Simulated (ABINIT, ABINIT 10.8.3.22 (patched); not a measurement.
# MgO (Fm-3m): changed settings of a GW run in ABINIT

What do changed inputs do to GW on MgO (Fm-3m)?

Calculated with ABINIT 10.8.3.22 (patched build); PBE and many-body steps on it, plane waves.

Most raw output is cut from this account.

**1. The structure**

It takes space group Fm-3m (No. 225, cubic). The conventional cell has a = 4.194 Å, b = 4.194 Å, c = 4.194 Å, α = 90.00°, β = 90.00°, γ = 90.00°. Nearest to Mg lie 6 O at 2.10 Å. Nearest to O lie 6 Mg at 2.10 Å. Farther neighbours and most contacts between anions are not listed.

The cell and positions are those that the Materials Project relaxed with its own functionals (PBE, PBE+U or r2SCAN), kept fixed.

**2. Screening, 4×4×4 mesh, 33 bands, screening to 152.4 eV**

This step: ABINIT 10.8.3.22 (patched build); RPA screening on PBE, plane waves, norm-conserving pseudopotentials.

The RPA dielectric matrix is built and inverted for each q.

run.abi

```
acell 3*1.0 Angstrom
rprim 
  -0.000000000000 2.097001392700 2.097001392700
  2.097001392700 -0.000000000000 2.097001392700
  2.097001392700 2.097001392700 -0.000000000000
ntypat 2
znucl 12 8
natom 2
typat 1 2
xred 
  0.000000000000 0.000000000000 0.000000000000
  0.500000000000 0.500000000000 0.500000000000
pp_dirpath "pseudos"
pseudos "Mg.upf, O.upf"
ecut 38
ngkpt 4 4 4
nshiftk 1
shiftk 0 0 0
kptopt 1
chksymbreak 0
istwfk *1
occopt 1
irdwfk 1
optdriver 3
nband 33
ecuteps 5.6
inclvkb 2
awtr 1
symchi 1
indata_prefix "in"
outdata_prefix "out"
tmpdata_prefix "tmp"
```

Launch:

```
> abinit run.abi > log
```

The job ended after 7.8 s (1 MPI rank of Arm Neoverse V1, shared host; peak memory 0.12 GiB).

Numbers from this step:

| Property | Result |
| --- | --- |
| ε∞ with local fields, on this mesh, along the program's q direction | 3.190 |
| the same without local fields | 3.396 |
| plasma frequency | 34.59 eV |
| plane waves in the screening matrix | 65 |

Local fields lower ε∞ by 6 %. On a Γ-centred mesh this coarse the value itself is usually too large, while a short band sum pulls it down.

**3. Base**

The self-energy is evaluated for the states that the input lists, and the levels follow from it, in one-shot runs by the linearised quasiparticle equation.

This step: G0W0 on PBE, plane waves, norm-conserving pseudopotentials.

Changes to run.abi since step 2:

```diff
@@ -23,8 +23,15 @@
 irdwfk 1
-optdriver 3
+optdriver 4
 nband 33
+gwcalctyp 0
+ecutsigx 38
+symsigma 1
+nkptgw 1
+kptgw 
+  0.0000000000 0.0000000000 0.0000000000
+bdgw 
+  6 12
 ecuteps 5.6
-inclvkb 2
-awtr 1
-symchi 1
+irdscr 1
+ppmodel 1
 indata_prefix "in"
```

Launch:

```
> abinit run.abi > log
```

It took 2.5 s on 1 MPI rank; peak memory 0.13 GiB.

Numbers from this step:

| Quantity | Value |
| --- | --- |
| G0W0 gap on the points computed | 7.008 eV |
| starting gap on the mesh | 4.895 eV |
| k of the valence top | 0, 0, 0 |
| k of the conduction bottom | 0, 0, 0 |
| Z at the valence top | 0.81 |
| Z at the conduction bottom | 0.857 |
| least direct G0W0 gap on the computed points | 7.008 eV |

The gap on the mesh goes from 4.89 eV to 7.01 eV, a correction of +2.11 eV.

**4. Coulomb singularity**

Changes to run.abi since step 3:

```diff
@@ -36,2 +36,3 @@
 ppmodel 1
+gw_icutcoul 3
 indata_prefix "in"
```

Launch:

```
> abinit run.abi > log
```

It took 2.3 s on 1 MPI rank; peak memory 0.13 GiB.

Numbers from this step:

| Item | Value |
| --- | --- |
| G0W0 gap on the points computed | 6.888 eV |
| starting gap on the mesh | 4.895 eV |
| k of the valence top | 0, 0, 0 |
| k of the conduction bottom | 0, 0, 0 |
| Z at the valence top | 0.815 |
| Z at the conduction bottom | 0.862 |
| least direct G0W0 gap on the computed points | 6.888 eV |

Against G0W0 in ABINIT (4×4×4 mesh, 33 bands, screening to 152.4 eV, Godby-Needs plasmon pole), the gap moves by −0.120 eV.

**5. Side by side**

Times are wall times on 1 MPI rank of Arm Neoverse V1, shared host, good to a factor of about two. A run's time includes the screening step that it read.

```
                run   mesh  bands  screening cutoff (eV)  DFT gap (eV)  gap on the mesh (eV)  direct (eV)  ε∞ used  time
               base  4×4×4     33                  152.4         4.895                 7.008        7.008     3.19  10 s
Coulomb singularity  4×4×4     33                  152.4         4.895                 6.888        6.888     3.19  10 s
```

**6. Outcome**

```yaml
base: 7.008 eV
coulomb_singularity: 6.888 eV
known_limits: not at the basis limit; coarse k mesh
```

What this shows: Coulomb singularity: −0.120 eV against base (keys changed: gw_icutcoul). Bands and cutoff are finite, so the gap is not at the basis limit. The miss can reach some tenths of an eV and take either sign; the mesh is an error of its own. In the G0W0 runs levels were corrected at 1 k point alone, so a gap called «on the mesh» is the least over those, and an edge elsewhere would be missed. The 4×4×4 mesh is coarse for this cell, which bears on the long-range parts of exchange and screening.

[Paths, hosts, dates, memory and timing lines, banners, echoed tables and standing remarks are left out of the program output.]

[Logs are printed without paths, hosts, clocks, repeated set-up lines and the standing remarks that a program may print on its own settings, such as how far it seeks lower states.]

[Runs of the session that timed out or met a known fault of the program may be left out.]

[Hosts, paths, dates, database ids (printed as entryN), source tags and the programs' standing remarks are cut or masked in the printed files.]

[G0W0 gaps are taken among the corrected bands and points alone; a level outside them can change the order at an edge.]

[Where the unnamed code stands beside ABINIT at settings called matched, ABINIT's density can come from a denser mesh and the files from another edition; pairs whose starting gaps differed by over 0.03 eV were left out, so agreement reads better than it is.]
